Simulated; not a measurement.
## Magnetic state of BaCoSO from several starts

Does BaCoSO prefer parallel or opposed moments?

Program: an electronic-structure code. Level of theory: LDA; plane-wave spin-polarised DFT, collinear, default PAW files, self-consistent single point. Results are calculated unless marked as measured.

Experimental background.

For BaCoSO, orthorhombic, BaZnSO type (powder from earlier work), “Magnetic and Electronic Properties of Single-Crystalline BaCoSO” (2019, arxiv:1911.03076) quotes earlier work: moment (Co ordered moment, earlier neutron powder diffraction) 2.75 ± 0.02 μB [Literature value quoted for comparison; measurement temperature not stated; this work's …].

## Step 1: The starting structure

Symmetry: Cmcm, No. 63, orthorhombic system. The conventional cell has a = 4.035 Å, b = 12.914 Å, c = 6.180 Å, α = 90.00°, β = 90.00°, γ = 90.00°. Nearest to Ba lie 4 O at 2.93 Å and 5 S at 3.24 to 3.93 Å and 7 Co at 3.36 to 3.77 Å. Nearest to Co lie 2 O at 1.97 Å and 2 S at 2.37 Å. Nearest to S lie 2 Co at 2.37 Å and 5 Ba at 3.24 to 3.93 Å. O has 2 Co at 1.97 Å and 4 Ba at 2.93 Å nearest. Farther neighbours and most contacts between anions are not listed.

As a file:

```cif
data_structure
_symmetry_space_group_name_H-M 'P 1'
_symmetry_Int_Tables_number 1
_cell_length_a 6.7648
_cell_length_b 6.7648
_cell_length_c 6.1795
_cell_angle_alpha 90.000
_cell_angle_beta 90.000
_cell_angle_gamma 145.293
_cell_volume 161.02
loop_
_atom_site_label
_atom_site_type_symbol
_atom_site_fract_x
_atom_site_fract_y
_atom_site_fract_z
_atom_site_occupancy
Ba1 Ba 0.61362 0.38638 0.25000 1
Ba2 Ba 0.38638 0.61362 0.75000 1
Co3 Co 0.90564 0.09436 0.25000 1
Co4 Co 0.09436 0.90564 0.75000 1
S5 S 0.30957 0.69043 0.25000 1
S6 S 0.69043 0.30957 0.75000 1
O7 O 0.00000 0.00000 0.50000 1
O8 O 0.00000 0.00000 0.00000 1
```

## Step 2: Order 1, typed as ferro ++

The first start has every moment pointing the same way.

File input.yaml:

```yaml
crystal:
  lattice:
    - [2.01771, -6.456897, 0.0]
    - [2.01771, 6.456897, 0.0]
    - [0.0, 0.0, 6.179544]
  atoms:
    - { symbol: Ba, position: [0.613622, 0.386378, 0.25] }
    - { symbol: Ba, position: [0.386378, 0.613622, 0.75] }
    - { symbol: Co, position: [0.905639, 0.094361, 0.25], spin: 3.0 }
    - { symbol: Co, position: [0.094361, 0.905639, 0.75], spin: 3.0 }
    - { symbol: S, position: [0.309567, 0.690433, 0.25] }
    - { symbol: S, position: [0.690433, 0.309567, 0.75] }
    - { symbol: O, position: [0.0, 0.0, 0.5] }
    - { symbol: O, position: [0.0, 0.0, 0.0] }
magnetization:
  spin_polarized: true
kpoints:
  mp_grid: { grid: [6, 6, 4] }
hamiltonian:
  xc: lda
scf:
  occupations: { method: fermi_dirac, width: 0.05 }
  lower_state_search: "off"
checkpoint:
  write: ground.run
  compress: false
  write_wavefunctions: false
  write_every: 100000
output:
  write_density: true
  write_potential: true
  elf: true
  volumetric_format: npy
```

Command:

```
$ dft run input.yaml --threads 4 --pin off --max-ram 8192MiB --backend cpu --events-out ev --progress --plain --runs-dir out
```

Planned after this: start 2: antiferro +−; run 3 (antiferro q=(0,1/2,0) +−+−); start 4: antiferro q=(0,1/2,0) +−−+; run 5 (antiferro q=(1/2,1/2,0) +−−+); order 6, typed as antiferro q=(1/2,1/2,0) +−+−; ranking; do the couplings give these energies?. Settings of the main run: cutoff 420 eV, 6×6×4 k-mesh, Fermi-Dirac occupations, smearing width 0.05 eV, search for lower states off, start orbitals atoms, PAW set soft 2.

Before running: what should come out for the largest site moment in that state?

Of the runs that finished, the antiferromagnetic state from the start «antiferro q=(1/2,1/2,0) +−−+» lies lowest, with moments up to 1.94 μB, 1.6 meV a magnetic atom below the next, another antiferromagnetic state. The two lowest states lie so close that the mesh, the functional or spin–orbit coupling could swap them. A coupling run on the lowest state with moments reads a negative rotation (-159 meV a cell at q = (0.25, 0.25, 0.00) of its cell, a point of a coarse mesh), so another order, collinear or not, may lie lower; for orders in the ranking the self-consistent energies outweigh this reading.

```
lowest state found                : antiferromagnetic (started as antiferro q=(1/2,1/2,0) +−−+)
largest site moment in that state : 1.94 μB
net moment a cell in that state   : 0 μB
next state                        : antiferromagnetic, 1.62 meV a magnetic atom higher
```

The couplings rank the orders otherwise than the self-consistent runs; why was not tested. These are free energies at a smearing of 0.05 eV; extrapolated to zero width the step to the next state is 1.15 meV a magnetic atom.

Comparison with the measured values:

| quantity | measured | LDA |
| --- | --- | --- |
| moment (Co) (μB) | 2.75 | 1.94 (-29.4 %) |

Measured values from arxiv:1911.03076 (2019).

**Verdict.** The moment is off by -29.4 %. No cell relaxation is part of this session.

Measured cost of this study's runs, whether or not they are used above (LDA, spin-polarised, BaCoSO, cutoff 420 eV), all on 4 threads of Arm Neoverse V1, shared host:

| run | atoms | k-mesh | runs | wall time |
| --- | --- | --- | --- | --- |
| SCF | 8 | 6×6×4 | 2 | 24 to 45 s each |
| SCF | 16 | 6×3×4 | 2 | 36 to 39 s each |
| SCF | 16 | 3×6×4 | 2 | 31 to 32 s each |
| SCF, exchange couplings and bands, from a saved state | 16 | 3×6×4 | 1 | 26 min |

Each time is that of one step. Some steps read the files of earlier runs, which need not all be listed here.

[Logs and program files are shortened in this print: banners, set-up blocks, solver, clock and traceback lines can be left out without a mark of their own.]

[Logs are printed without paths, hosts, clocks, repeated set-up lines and the standing remarks that a program may print on its own settings, such as how far it seeks lower states.]

[Hosts, paths, dates, database ids (printed as entryN), source tags and the programs' standing remarks are cut or masked in the printed files.]

[Where a cell is said to come from a database of computed structures, the database is the Materials Project.]
